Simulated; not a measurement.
# Simulated XPS, UPS and emission spectra of CaF2

Wanted: projected DOS of CaF2, weighted into photoemission and X-ray emission spectra, at several levels of theory.

Program: an electronic-structure code. Level of theory: DFT, LDA, plane-wave PAW, default files, scalar-relativistic, in the first sound run; inputs show where later runs differ. Results are calculated unless marked as measured.

This is a report of a sequence of runs, with most program output left out.

## (1) The structure

It takes space group Fm-3m (No. 225, cubic). Conventional cell: a = 5.462 Å, b = 5.462 Å, c = 5.462 Å, α = 90.00°, β = 90.00°, γ = 90.00°. Ca has 8 F at 2.37 Å nearest. Nearest to F lie 4 Ca at 2.37 Å. Farther neighbours and most contacts between anions are not listed.

## (2) Self-consistent run, DOS and bands

The base run gives the projected DOS, from which the spectra are built. The DOS is taken on a denser mesh than the density.

Contents of input.yaml:

```yaml
crystal:
  lattice:
    - [0.0, 2.731, 2.731]
    - [2.731, 0.0, 2.731]
    - [2.731, 2.731, 0.0]
  atoms:
    - { symbol: Ca, position: [0.0, 0.0, 0.0] }
    - { symbol: F, position: [0.75, 0.75, 0.75] }
    - { symbol: F, position: [0.25, 0.25, 0.25] }
kpoints:
  mp_grid: { grid: [8, 8, 8] }
  band_path:
    path:
      - [[0.0, 0.0, 0.0], [0.5, 0.0, 0.5], [0.625, 0.25, 0.625]]
      - [[0.375, 0.375, 0.75], [0.0, 0.0, 0.0], [0.5, 0.5, 0.5], [0.5, 0.25, 0.75], [0.5, 0.0, 0.5]]
    npoints: 15
scf:
  occupations: { method: fermi_dirac, width: 0.02 }
  n_extra_bands: 10
hamiltonian:
  xc: lda
  pseudopotentials: { kind: paw }
output:
  forces: true
  stress: true
  dos:
    projected: true
    de: 0.05
    e_range: [-30, 12]
    nscf_kmesh: { grid: [14, 14, 14] }
  fatbands: true
  write_density: true
  write_potential: true
  elf: true
  volumetric_format: npy
```

Launch:

```bash
> dft run input.yaml --threads 2 --pin off --max-ram 4096MiB --backend cpu --events-out ev --progress --plain --runs-dir out
```

Run time: 11 s. Hardware: 2 threads of Intel Xeon Platinum 8259CL at 2.50GHz (Skylake/Cascade Lake), shared host; peak memory 0.37 GiB.

This step gave:

| Property | Result |
| --- | --- |
| free energy | -3366.5919 eV |
| Fermi energy | 6.369 eV |
| symmetry operations | 48 |
| pressure | -6.453 GPa |
| gap on the k-mesh | 6.925 eV |
| zero of energy | valence-band maximum |
| share of occupied states in no projected shell | 0.0097 of the occupied states in the window |
| gap on the path | 6.925 eV |
| least direct gap on the path | 7.184 eV |
| valence top on path | 0 eV |

Electronic bands along the path, in eV, zero at the valence-band maximum; v1 is the highest filled band, c1 the lowest empty one:

| point | v4 | v3 | v2 | v1 |
| --- | --- | --- | --- | --- |
| Γ | -2.16 | -0.26 | -0.26 | -0.26 |
| 0.47 of the way | -1.54 | -1.28 | -0.25 | -0.25 |
| X | -1.68 | -0.37 | -0.37 | 0.00 |
| 0.47 of the way | -1.65 | -0.44 | -0.39 | -0.02 |
| U | -1.53 | -0.66 | -0.45 | -0.10 |
| jump to K | -1.53 | -0.66 | -0.45 | -0.10 |
| 0.53 of the way | -1.46 | -1.14 | -0.77 | -0.23 |
| Γ | -2.16 | -0.26 | -0.26 | -0.26 |
| 0.47 of the way | -1.76 | -0.79 | -0.49 | -0.49 |
| L | -1.33 | -1.27 | -0.85 | -0.85 |
| 0.53 of the way | -1.28 | -0.99 | -0.46 | -0.41 |
| W | -1.06 | -1.06 | -0.29 | -0.09 |
| 0.47 of the way | -1.48 | -0.61 | -0.33 | -0.04 |
| X | -1.68 | -0.37 | -0.37 | 0.00 |

Of the projections kept (Ca s, F p, not projected), the largest for each band there; the rest of the weight can lie on other orbitals:

| point | v4 | v3 | v2 | v1 |
| --- | --- | --- | --- | --- |
| Γ | F p 0.96 | F p 0.99 | F p 0.99 | F p 0.99 |
| X | F p 0.97 | F p 0.98 | F p 0.98 | F p 1.00 |
| U | F p 0.97 | F p 0.97 | F p 0.98 | F p 0.99 |
| K | F p 0.97 | F p 0.97 | F p 0.98 | F p 0.99 |
| Γ | F p 0.96 | F p 0.99 | F p 0.99 | F p 0.99 |
| L | F p 0.92 | F p 0.97 | F p 0.98 | F p 0.98 |

The DOS has structure finer than the step of the table below, so its rows give means over 1 eV, whole bins alone (the curve runs from -21.4 to 15.4 eV). Peaks (eV: height): total -19.7: 11.9, -16.8: 18.8, -0.3: 10.4, 10.9: 11.2; F 2p -1.8: 7.27, -0.3: 10.2; Ca 4p/3d* 8.3: 2.56, 9.8: 5.99, 10.2: 4.15, 10.9: 10.9; Ca 4s -19.7: 0.893, 8.5: 0.602, 9.8: 0.671, 14.5: 0.427; F 2s -19.7: 9.44, -19.2: 3.74.

* holds the states left over by the projection beside any projected weight of its own. DOS against E, zero at the valence-band maximum; means over each step; values in states/eV/cell:

| E (eV) | total | F 2p | Ca 4p/3d* | Ca 4s | F 2s | Ca 3p |
| --- | --- | --- | --- | --- | --- | --- |
| -20 | 2.03 | 0.00547 | 0 | 0.131 | 1.63 | 0.261 |
| -19 | 1.97 | 0.00562 | 0 | 0.0198 | 1.83 | 0.103 |
| -18 | 0 | 0 | 0 | 0 | 0 | 0 |
| -17 | 3.78 | 0.0517 | 0 | 5.6e-4 | 0.0776 | 3.64 |
| -16 | 2.22 | 0.0152 | 0 | 0.00154 | 0.298 | 1.91 |
| -15 | 0 | 0 | 0 | 0 | 0 | 0 |
| -14 | 0 | 0 | 0 | 0 | 0 | 0 |
| -13 | 0 | 0 | 0 | 0 | 0 | 0 |
| -12 | 0 | 0 | 0 | 0 | 0 | 0 |
| -11 | 0 | 0 | 0 | 0 | 0 | 0 |
| -10 | 0 | 0 | 0 | 0 | 0 | 0 |
| -9 | 0 | 0 | 0 | 0 | 0 | 0 |
| -8 | 0 | 0 | 0 | 0 | 0 | 0 |
| -7 | 0 | 0 | 0 | 0 | 0 | 0 |
| -6 | 0 | 0 | 0 | 0 | 0 | 0 |
| -5 | 0 | 0 | 0 | 0 | 0 | 0 |
| -4 | 0 | 0 | 0 | 0 | 0 | 0 |
| -3 | 0.187 | 0.168 | 0.00328 | 0.0154 | 2.5e-4 | 0 |
| -2 | 4.74 | 4.49 | 0.149 | 0.0877 | 0.00783 | 0 |
| -1 | 4.20 | 4.07 | 0.0937 | 0.0344 | 0.00860 | 0 |
| 0 | 2.87 | 2.83 | 0.0409 | 0.00253 | 9.8e-4 | 0 |
| 1 | 0 | 0 | 0 | 0 | 0 | 0 |
| 2 | 0 | 0 | 0 | 0 | 0 | 0 |
| 3 | 0 | 0 | 0 | 0 | 0 | 0 |
| 4 | 0 | 0 | 0 | 0 | 0 | 0 |
| 5 | 0 | 0 | 0 | 0 | 0 | 0 |
| 6 | 0 | 0 | 0 | 0 | 0 | 0 |
| 7 | 0.0341 | 8.5e-4 | 9.8e-4 | 0.0255 | 0.00672 | 0 |
| 8 | 1.37 | 0.0513 | 1.02 | 0.259 | 0.0393 | 0 |
| 9 | 2.21 | 0.0285 | 1.98 | 0.181 | 0.0237 | 0 |
| 10 | 3.91 | 0.0463 | 3.57 | 0.268 | 0.0276 | 0 |
| 11 | 3.35 | 0.0971 | 3.17 | 0.0757 | 0.00630 | 0 |
| 12 | 0.602 | 0.0172 | 0.440 | 0.139 | 0.00621 | 0 |
| 13 | 0.437 | 0.00789 | 0.339 | 0.0872 | 0.00218 | 0 |
| 14 | 0.930 | 0.0295 | 0.568 | 0.321 | 0.0126 | 0 |

Simulated valence spectra by photon energy, shown to 13 eV, since a deeper line would dwarf them at some energies; the 100 % can be that line's tail at the edge; this run's widths, added to any smearing of the DOS itself: Gaussian 0.45 eV, Lorentzian 0.05 eV plus 0.05 an eV of depth. Table of intensity by binding energy, zero at the valence-band maximum; values in % of the maximum within 13 eV:

| binding energy (eV) | 21.2 eV | 60 eV | 250 eV | 1486.7 eV | 5950 eV |
| --- | --- | --- | --- | --- | --- |
| -1.0 | 0.808 | 0.824 | 0.941 | 1.49 | 2.62 |
| -0.5 | 1.98 | 2.00 | 2.12 | 2.69 | 3.84 |
| 0.0 | 33.2 | 33.2 | 33.3 | 33.5 | 32.4 |
| 0.5 | 97.4 | 97.4 | 97.5 | 97.7 | 94.1 |
| 1.0 | 62.6 | 62.6 | 62.9 | 64.7 | 68.5 |
| 1.5 | 74.0 | 74.1 | 74.5 | 77.3 | 85.9 |
| 2.0 | 78.2 | 78.3 | 78.6 | 81.3 | 89.7 |
| 2.5 | 22.0 | 22.0 | 22.3 | 24.4 | 32.8 |
| 3.0 | 3.69 | 3.71 | 3.92 | 5.03 | 8.07 |
| 3.5 | 1.12 | 1.15 | 1.36 | 2.34 | 4.47 |
| 4.0 | 0.623 | 0.652 | 0.874 | 1.90 | 4.06 |
| 4.5 | 0.406 | 0.438 | 0.677 | 1.78 | 4.05 |
| 5.0 | 0.289 | 0.323 | 0.581 | 1.77 | 4.20 |
| 5.5 | 0.217 | 0.254 | 0.534 | 1.82 | 4.44 |
| 6.0 | 0.169 | 0.209 | 0.515 | 1.91 | 4.75 |
| 6.5 | 0.136 | 0.180 | 0.514 | 2.04 | 5.13 |
| 7.0 | 0.111 | 0.160 | 0.527 | 2.20 | 5.58 |
| 7.5 | 0.0932 | 0.146 | 0.553 | 2.40 | 6.11 |
| 8.0 | 0.0791 | 0.138 | 0.590 | 2.64 | 6.73 |
| 8.5 | 0.0680 | 0.134 | 0.639 | 2.93 | 7.47 |
| 9.0 | 0.0592 | 0.133 | 0.702 | 3.27 | 8.35 |
| 9.5 | 0.0519 | 0.135 | 0.781 | 3.69 | 9.41 |
| 10.0 | 0.0459 | 0.141 | 0.881 | 4.21 | 10.7 |
| 10.5 | 0.0409 | 0.150 | 1.01 | 4.85 | 12.3 |
| 11.0 | 0.0367 | 0.164 | 1.17 | 5.66 | 14.3 |
| 11.5 | - | 0.183 | 1.38 | 6.70 | 16.8 |
| 12.0 | - | 0.210 | 1.66 | 8.09 | 20.2 |
| 12.5 | - | 0.248 | 2.05 | 9.98 | 24.7 |

Maxima picked by a test of local sharpness, so broad peaks and shoulders can be missing; peaks within 0.45 eV of a curve's cut are left out. Valence peaks, by row:

| photon energy (eV) | binding energy (eV) | height (% of the maximum within 13 eV) | main shell | its share (%) |
| --- | --- | --- | --- | --- |
| 21.2 | 1.811 | 88.13 | F 2p | 99.88 |
| 21.2 | 0.4112 | 100 | F 2p | 99.96 |
| 60 | 19.46 | 9.526 | F 2s | 90.77 |
| 60 | 16.56 | 10.24 | Ca 3p | 80.04 |
| 60 | 1.811 | 88.15 | F 2p | 99.83 |
| 60 | 0.4112 | 100 | F 2p | 99.94 |
| 250 | 19.46 | 59.11 | F 2s | 85.06 |
| 250 | 16.56 | 106.4 | Ca 3p | 91.71 |
| 250 | 1.811 | 88.52 | F 2p | 99.08 |
| 250 | 0.4112 | 100 | F 2p | 99.61 |
| 1487 | 19.46 | 335.8 | F 2s | 87.62 |
| 1487 | 16.56 | 502.4 | Ca 3p | 90.34 |
| 1487 | 1.811 | 91.39 | F 2p | 94.25 |
| 1487 | 0.4112 | 100 | F 2p | 97.83 |
| 5950 | 19.46 | 1118 | F 2s | 91.58 |
| 5950 | 16.56 | 1116 | Ca 3p | 84.98 |
| 5950 | 1.811 | 100 | F 2p | 77.84 |
| 5950 | 0.4612 | 95.57 | F 2p | 92.06 |

The intensity, F K has structure finer than the step of the table below, so its rows give means over 1 eV, whole bins alone (the curve runs from -21.4 to 1.41 eV). Peaks (eV: height): -1.8: 91.7, -0.5: 99.9.

Shapes are the site's partial DOS without matrix elements, which overweights lines from ligand s bands. Intensity, F K against emission energy less the core level's binding energy, zero at the valence-band maximum; means over each step:

| emission energy less the core level's binding energy (eV) | intensity, F K (% of the unpolarised maximum) |
| --- | --- |
| -20 | 0.113 |
| -19 | 0.143 |
| -18 | 0.181 |
| -17 | 0.548 |
| -16 | 0.425 |
| -15 | 0.142 |
| -14 | 0.0941 |
| -13 | 0.0890 |
| -12 | 0.0964 |
| -11 | 0.112 |
| -10 | 0.136 |
| -9 | 0.171 |
| -8 | 0.226 |
| -7 | 0.315 |
| -6 | 0.475 |
| -5 | 0.807 |
| -4 | 1.77 |
| -3 | 10.7 |
| -2 | 71.8 |
| -1 | 82.0 |
| 0 | 49.8 |

Shapes are the site's partial DOS without matrix elements, which overweights lines from ligand s bands. Emission peaks, by row:

| line | energy (eV) | height (%) |
| --- | --- | --- |
| F K | -1.761 | 91.84 |
| F K | -0.4612 | 100 |

The broadened DOS, unweighted empty DOS has structure finer than the step of the table below, so its rows give means over 0.5 eV, whole bins alone (the curve runs from -0.936 to 14.8 eV). Peaks (eV: height): 8.36: 2.39, 9.66: 4.88, 10.96: 4.87.

The broadened DOS, unweighted empty DOS by E, zero at the valence-band maximum; means over each step:

E (eV), broadened DOS, unweighted empty DOS (states/eV/cell) and a bar:
```
      6.0       0.00 
      6.5       0.00 
      7.0       0.03 
      7.5       0.16 #
      8.0       1.25 #########
      8.5       2.06 ##############
      9.0       1.99 ##############
      9.5       4.35 ##############################
     10.0       3.63 #########################
     10.5       3.06 #####################
     11.0       4.20 #############################
     11.5       1.34 #########
     12.0       0.60 ####
     12.5       0.49 ###
     13.0       0.44 ###
     13.5       0.61 ####
     14.0       0.90 ######
     14.5       1.29 #########
```

ELF in the ac plane of a cell with a along [110], b along [-110] and c along [001] of the cube at fractional y = 0.000, with atoms of Ca and F within 0.2 Å of it. It is the smooth field of the valence electrons, not physical close to the nuclei.

Ten even steps from '0' (0.00) to '9' (0.85), each cell a mean:
```
9971122139999711221399
9832687426998326874269
4216989831442169898314
0028867951000288679510
0037989851000379898510
0025788630000257886300
0001233100000012331000
0000010000000000100000
0002565420000025654200
0026899741000268997410
0038978951000389789510
1027978940110279789401
7524899723775248997237
9951465228999514652289
9971010049999710100499
```
Columns run along a (7.7 Å), rows up along c (5.5 Å), edges of the conventional cell, whose origin can differ from the input's. Atoms in or near the plane, at fractional coordinates: Ca at (0.00, 0.00), Ca at (0.50, 0.00), F at (0.25, 0.75), F at (0.75, 0.75), F at (0.25, 0.25), F at (0.75, 0.25).

Electrostatic potential energy in the ac plane of a cell with a along [110], b along [-110] and c along [001] of the cube at fractional y = 0.000, with atoms of Ca and F within 0.2 Å of it. With pseudopotentials it is smooth inside the atoms' cores, unlike the true potential.

Ten even steps from '_' (-47 eV) to '@' (11 eV), each cell a mean:
```
__..**%%@@@@@@@@##--____..**%%@@@@@@@@##--__
--++##@@@@%%%%@@%%**----++##@@@@%%%%@@%%**--
##%%@@@@++::--##@@%%####%%@@@@++::--##@@%%##
@@@@@@%%--....**@@@@@@@@@@@@%%--....**@@@@@@
@@@@@@@@++::--##@@@@@@@@@@@@@@++::--##@@@@@@
@@@@@@@@@@##%%@@@@@@@@@@@@@@@@@@##%%@@@@@@@@
@@@@@@@@@@@@@@@@@@@@@@@@@@@@@@@@@@@@@@@@@@@@
@@@@@@@@@@@@@@@@@@@@@@@@@@@@@@@@@@@@@@@@@@@@
@@@@@@@@@@@@@@@@@@@@@@@@@@@@@@@@@@@@@@@@@@@@
@@@@@@@@##++**@@@@@@@@@@@@@@@@##++**@@@@@@@@
@@@@@@@@--..::**@@@@@@@@@@@@@@--..::**@@@@@@
%%@@@@%%--..::**@@@@%%%%@@@@%%--..::**@@@@%%
++##%%@@##==++%%@@##**++##%%@@##==++%%@@##**
..--##@@@@@@@@@@%%++....--##@@@@@@@@@@%%++..
____++%%@@@@@@@@##::______++%%@@@@@@@@##::__
```
Columns run along a (7.7 Å; values clipped at the 3rd and 97th percentile), rows up along c (5.5 Å), edges of the conventional cell, whose origin can differ from the input's. Atoms in or near the plane, at fractional coordinates: Ca at (0.00, 0.00), Ca at (0.50, 0.00), F at (0.25, 0.75), F at (0.75, 0.75), F at (0.25, 0.25), F at (0.75, 0.25).

Valence density in the ac plane of a cell with a along [110], b along [-110] and c along [001] of the cube at fractional y = 0.000, with atoms of Ca and F within 0.2 Å of it. It is the smooth field of the valence electrons, not physical close to the nuclei.

Ten even steps from '0' (0 e/Å³) to '9' (12 e/Å³), each cell a mean:
```
4200000001442000000014
2100000000121000000001
0000253100000002531000
0000497100000004971000
0000254100000002541000
0000010000000000100000
0000000000000000000000
0000000000000000000000
0000000000000000000000
0000121000000001210000
0000386100000003861000
0000386100000003861000
0000121000000001210000
3100000001231000000012
5300000002453000000024
```
Columns run along a (7.7 Å), rows up along c (5.5 Å), edges of the conventional cell, whose origin can differ from the input's. Atoms in or near the plane, at fractional coordinates: Ca at (0.00, 0.00), Ca at (0.50, 0.00), F at (0.25, 0.75), F at (0.75, 0.75), F at (0.25, 0.25), F at (0.75, 0.25).

The spectra weight each projected shell by its atomic cross section (Dirac–Hartree–Slater) and angular factor, for unpolarised light with the analyser at 54.7° from the beam. Broadening, on top of any smearing of the DOS itself: a Gaussian of 0.45 eV and a Lorentzian of 0.05 eV plus 0.05 times the binding energy (full widths), Fermi edge at 300 K. Curves are cut 10 eV under the photon energy, above any shell that the free atom's threshold puts out of reach, or at the lower edge of the window: 11.2 eV at 21.2 eV, 21.4 eV at 60 eV, 21.4 eV at 250 eV, 21.4 eV at 1486.7 eV and 21.4 eV at 5950 eV. A star in tables and legends marks shells that hold the states left over by the projection (1.0 % of the filled ones), a stand-in for orbitals that the files don't project on. Dipole terms alone, which is rough above 3 keV; no background, satellites or final-state effects.

How the area divides among the shells (%):

| shell | 21.2 eV | 60 eV | 250 eV | 1486.7 eV | 5950 eV |
| --- | --- | --- | --- | --- | --- |
| Ca 3p | 0.0 | 6.8 | 37.4 | 49.4 | 40.9 |
| F 2s | 0.0 | 8.8 | 23.7 | 39.4 | 54.2 |
| F 2p | 99.9 | 84.2 | 38.7 | 10.8 | 3.9 |

Cross sections used, in Mb an electron:

| shell | 21.2 eV | 60 eV | 250 eV | 1486.7 eV | 5950 eV |
| --- | --- | --- | --- | --- | --- |
| Ca 3p | - | 0.17 | 0.076 | 0.0011 | 1.5e-5 |
| F 2s | - | 0.35 | 0.074 | 0.0014 | 3.0e-5 |
| F 2p | 2.0 | 1.1 | 0.039 | 1.3e-4 | 6.9e-7 |

At this lattice the functional leaves a pressure of -6.5 GPa, which narrows the bands against the functional's own equilibrium.

## (3) With RPBE

This step: DFT, RPBE, plane-wave PAW, default files, scalar-relativistic.

The run is repeated with RPBE on the same cell, to see how much the levels hang on the functional.

input.yaml: that of step 2 with these lines changed.

```diff
@@ -20,3 +20,3 @@
 hamiltonian:
-  xc: lda
+  xc: rpbe
   pseudopotentials: { kind: paw }
@@ -31,5 +31 @@
   fatbands: true
-  write_density: true
-  write_potential: true
-  elf: true
-  volumetric_format: npy
```

Run time: 7.5 s. Hardware: 2 threads; peak memory 0.36 GiB.

This step gave:

- free energy: -3448.1110 eV
- Fermi energy: 7.364 eV
- pressure: 6.395 GPa
- gap on the k-mesh: 7.640 eV
- share of occupied states in no projected shell: 0.0087 of the occupied states in the window
- gap on the path: 7.640 eV
- least direct gap on the path: 7.891 eV

The electronic bands at the labelled points (eV, zero at the valence-band maximum; v1 is the highest filled band, c1 the lowest empty one):

| point | v4 | v3 | v2 | v1 |
| --- | --- | --- | --- | --- |
| Γ | -2.07 | -0.25 | -0.25 | -0.25 |
| 0.47 of the way | -1.45 | -1.23 | -0.25 | -0.25 |
| X | -1.62 | -0.36 | -0.36 | 0.00 |
| 0.47 of the way | -1.59 | -0.42 | -0.37 | -0.02 |
| U | -1.48 | -0.63 | -0.43 | -0.10 |
| jump to K | -1.48 | -0.63 | -0.43 | -0.10 |
| 0.53 of the way | -1.40 | -1.07 | -0.73 | -0.22 |
| Γ | -2.07 | -0.25 | -0.25 | -0.25 |
| 0.47 of the way | -1.70 | -0.74 | -0.47 | -0.47 |
| L | -1.26 | -1.21 | -0.82 | -0.82 |
| 0.53 of the way | -1.23 | -0.96 | -0.44 | -0.40 |
| W | -1.03 | -1.03 | -0.27 | -0.09 |
| 0.47 of the way | -1.43 | -0.59 | -0.32 | -0.04 |
| X | -1.62 | -0.36 | -0.36 | 0.00 |

Of the projections kept (F p, not projected), the largest for each band there; the rest of the weight can lie on other orbitals:

| point | v4 | v3 | v2 | v1 |
| --- | --- | --- | --- | --- |
| Γ | F p 0.96 | F p 0.99 | F p 0.99 | F p 0.99 |
| X | F p 0.97 | F p 0.98 | F p 0.98 | F p 1.00 |
| U | F p 0.97 | F p 0.98 | F p 0.98 | F p 0.99 |
| K | F p 0.97 | F p 0.98 | F p 0.98 | F p 0.99 |
| Γ | F p 0.96 | F p 0.99 | F p 0.99 | F p 0.99 |
| L | F p 0.93 | F p 0.98 | F p 0.98 | F p 0.98 |

Maxima picked by a test of local sharpness, so broad peaks and shoulders can be missing; peaks within 0.45 eV of a curve's cut are left out. Valence peaks, by row:

| photon energy (eV) | binding energy (eV) | height (% of the maximum within 13 eV) | main shell | its share (%) |
| --- | --- | --- | --- | --- |
| 21.2 | 1.753 | 93.11 | F 2p | 99.81 |
| 21.2 | 0.4034 | 100 | F 2p | 99.95 |
| 40.8 | 19.95 | 8.669 | F 2s | 86.82 |
| 40.8 | 17 | 16.21 | Ca 3p | 89.92 |
| 40.8 | 1.753 | 93.06 | F 2p | 99.88 |
| 40.8 | 0.4034 | 100 | F 2p | 99.96 |
| 150 | 19.95 | 51.19 | F 2s | 90.82 |
| 150 | 17 | 74.39 | Ca 3p | 91.73 |
| 150 | 1.753 | 93.24 | F 2p | 99.52 |
| 150 | 0.4034 | 100 | F 2p | 99.79 |
| 1487 | 19.95 | 783.5 | F 2s | 92.41 |
| 1487 | 17 | 936.6 | Ca 3p | 90.95 |
| 1487 | 1.703 | 97.93 | F 2p | 91.81 |
| 1487 | 0.4534 | 100 | F 2p | 96.73 |
| 5415 | 19.95 | 2602 | F 2s | 95.63 |
| 5415 | 16.95 | 1677 | Ca 3p | 81.8 |
| 5415 | 1.703 | 100 | F 2p | 66.22 |
| 5415 | 0.4534 | 82.03 | F 2p | 86.84 |

Spectra as before, but with a recipe of its own (widths, and in some runs the light), which changes peak heights and what is resolved: Gaussian 0.45 eV, Lorentzian 0.1 eV plus 0.03 times the binding energy, linear light, analyser at 0°, Fermi edge at 300 K; some photon energies differ too.

Side by side:

| quantity | this run | base run | difference |
| --- | --- | --- | --- |
| gap on the path (eV) | 7.6396 | 6.9251 | 0.715 |
| least direct gap on the path (eV) | 7.8905 | 7.1842 | 0.706 |
| gap on the k-mesh (eV) | 7.6396 | 6.9251 | 0.714 |

One result that differs is the gap on the path, 7.64 eV against 6.93 eV.

At this level the gap is 7.64 eV on the path.

(Continued in part 2 of 2.)

[Logs are printed without paths, hosts, clocks, repeated set-up lines and the standing remarks that a program may print on its own settings, such as how far it seeks lower states.]

[Hosts, paths, dates, database ids (printed as entryN), source tags and the programs' standing remarks are cut or masked in the printed files.]

[Maps of the electrostatic potential energy from the program leave out the sawtooth potential of an applied field or a dipole correction, so their vacuum need not be flat; work functions include it.]

[Peak lists hold at most the 14 tallest peaks of each spectrum; further lines can be left out.]
